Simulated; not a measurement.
# An extra electron or hole in glassy 85SiO2-15Na2O (mol %) (141 atoms): runs compared

Aim: add and remove one electron in glassy 85SiO2-15Na2O (mol %) (141 atoms), with atoms held and relaxed, and read trapping energy and localisation.

Computed with an electronic-structure code: Kohn-Sham DFT, RPBE, PAW (set soft_2), plane waves.

## (1) The cell as built

The cell holds 141 atoms: 40 Si, 14 Na and 87 O. Cell: a = 12.484 Å, b = 12.484 Å, c = 12.484 Å, α = 90.0°, β = 90.0°, γ = 90.0°. 141 atoms (40 Si, 14 Na, 87 O) placed at random at 2.32 g/cm³, melted at 4000 K for 10 ps at fixed volume with the Morse and Coulomb pair potential with partial charges (Pedone, Malavasi, Menziani, Cormack and Segre, J. Phys. Chem. B 110, 11780 (2006)). Quenched from 4000 K to 300 K at 100 K/ps and fixed volume, held 10 ps at zero pressure.

Limits known from the start: The quench rate of 100 K/ps is many orders above laboratory rates, so the cell is likely richer in defects and strain than a real sample. The network of bonds at the start is that of the classical potential that made the cell, and needn't be the one that DFT or experiment would give. Only the Γ point is sampled, in a cell whose shortest periodic width is 12 Å.

## (2) The reference run

The reference is a single point at the end of the relaxation.

The charged cells start from the geometry of this run, on a uniform background, with spin and a narrow Fermi–Dirac smearing.

Its input, with most atom lines left out:

```yaml
crystal:
  lattice:
    - [12.48396, 0.0, 0.0]
    - [0.0, 12.48396, 0.0]
    - [0.0, 0.0, 12.48396]
  atoms:
    - { symbol: Si, position: [0.97217, 0.46799, 0.03889] }
    - { symbol: Si, position: [0.2386, 0.35738, 0.78841] }
    - { symbol: Si, position: [0.32279, 0.30573, 0.07154] }
    - { symbol: Si, position: [0.89349, 0.48955, 0.65128] }
    - { symbol: Si, position: [0.04179, 0.67004, 0.58624] }
    - { symbol: Si, position: [0.96183, 0.76906, 0.14108] }
    - { symbol: Si, position: [0.21005, 0.36807, 0.54679] }
    [... atom lines 8 to 141 left out ...]
kpoints:
  mp_grid: { grid: [1, 1, 1] }
hamiltonian:
  xc: rpbe
scf:
  occupations: { method: fixed }
output:
  forces: true
  stress: true
  populations: true
  dos:
    method: { smearing: { sigma: 0.15 } }
    de: 0.1
    projected: { site_lists: { Na: [Na], O: [O], Si: [Si] } }
  eigenvalues: true
  write_density: true
  write_potential: true
  volumetric_format: npy
```

```
free energy per atom   : -681.3516 eV/atom
r.m.s. force component : 0.00932 eV/Å
pressure               : 1.918 GPa
```

Filled and empty levels are parted by 3.06 eV (at Γ alone); a semilocal functional tends to put such gaps too low. In a disordered cell it changes from sample to sample, and tail or defect levels can set it.

## (3) The runs

Each row is one run, on 4 threads of Intel Xeon Platinum 8259CL at 2.50GHz (Skylake/Cascade Lake), shared host. The free energy is the program's total, comparable only between runs with the same functional, potentials and atoms; between charge states it hangs on the program's zero of potential.

```csv
run,atoms,outcome,"ionic steps, all passes",free energy (eV),time,host memory (GiB)
Single point at the start,141,converged,-,-96056.417,25 s,2.8
Relaxation,141,converged,18,-96070.580,4.8 min,2.8
Single point at the relaxed geometry,141,converged,-,-96070.580,37 s,3.0
"An extra electron, atoms held",141,converged,-,-96063.424,1.9 min,5.2
"An extra electron, atoms relaxed",141,converged,3,-96063.438,2.4 min,5.1
"An extra electron, levels at the relaxed geometry",141,converged,-,-96063.438,1.9 min,5.2
Neutral at the geometry of the electron,141,converged,-,-96070.569,34 s,3.0
"An extra hole, atoms held",141,converged,-,-96074.126,3.7 min,5.2
"An extra hole, atoms relaxed",141,converged,7,-96074.342,10 min,5.1
"An extra hole, levels at the relaxed geometry",141,converged,-,-96074.342,3.8 min,5.2
Neutral at the geometry of the hole,141,converged,-,-96070.268,36 s,3.0
```

In some runs the program notes that the exchange-correlation potential is rough where the density is thin and starting moments were not kept.

The surroundings of O126, which holds the most spin of the extra hole after relaxation, nearest first, numbered as they follow in the input and with coordinates relative to it.

```csv
atom,x,y,z,distance (Å),Löwdin charge (e),moment (μB)
O126,0.00,0.00,0.00,0.00,-0.83,0.19
Si8,-1.13,0.91,0.72,1.62,1.64,0.00
Na52,1.33,-0.01,1.89,2.31,0.81,0.00
Na53,0.60,-2.37,-0.24,2.46,0.81,0.00
O111,-0.62,1.40,2.19,2.67,-0.89,0.16
O67,-1.39,2.35,-0.12,2.73,-0.80,0.00
O118,-2.65,0.22,0.77,2.77,-0.78,0.03
O134,0.37,2.08,-2.11,2.98,-0.80,0.00
```

## (4) Energies and spread of the extra charge

Energies are differences within one cell and functional; the shift is the gain plus the neutral cell's energy at the new geometry, that is how much cheaper the vertical process becomes there. The spread is the participation number of the site moments (1/Σw², over the spin inside atomic spheres), with the atom that holds the largest share and the spin that the spheres hold in all.

```csv
carrier,"charged less neutral, atoms held (eV)",gain on relaxing (eV),"neutral cell at that geometry, less the reference (eV)",shift of the vertical energy (eV),"spread, atoms held","spread, relaxed"
electron,7.156,0.014,0.012,0.026,-,-
hole,-3.545,0.216,0.312,0.529,11; O126 16 % of 0.74 μB,6; O126 26 % of 0.74 μB
```

## (5) Outcome

The extra electron gains 0.014 eV as the atoms relax: so small a gain shows no trapping at this level. The cell with the electron keeps a moment of only 0.00 μB where one unpaired electron should give 1 μB: the carrier is shared between both spins, which can hide trapping. The extra hole gains 0.22 eV as the atoms relax, and its spin goes from about 11 to 6 atoms: a partial localisation as the atoms move, with the largest share on O126. The O126–Na53 distance goes from 2.34 to 2.46 Å. The hole is shared among 2 partly filled levels, as near-degenerate levels under the smearing give, and as self-interaction favours. Adding the two vertical energies gives 3.61 eV, against a gap of 3.06 eV in the neutral cell. The zero of the potential cancels in this sum; the excess isn't taken apart here: charging of a small cell, filling of bands on a coarse mesh and the attraction to the background can all enter.

Caveats: Single energies of charged cells hang on the program's zero of potential. In the spin-polarised runs the search for a state of lower energy was switched off. No distortion was seeded, so a trapped state behind a barrier can't be found. Local and semilocal functionals favour spread-out charges, so trapping can be missed. The pressure of 1.9 GPa means that a free cell would grow at this level. Charged cells carry a uniform background, with no correction for images.

The DFT runs together took 31 min of wall time.

[Logs are printed without paths, hosts, clocks, repeated set-up lines and the standing remarks that a program may print on its own settings, such as how far it seeks lower states.]

[Hosts, paths, dates, database ids (printed as entryN), source tags and the programs' standing remarks are cut or masked in the printed files.]
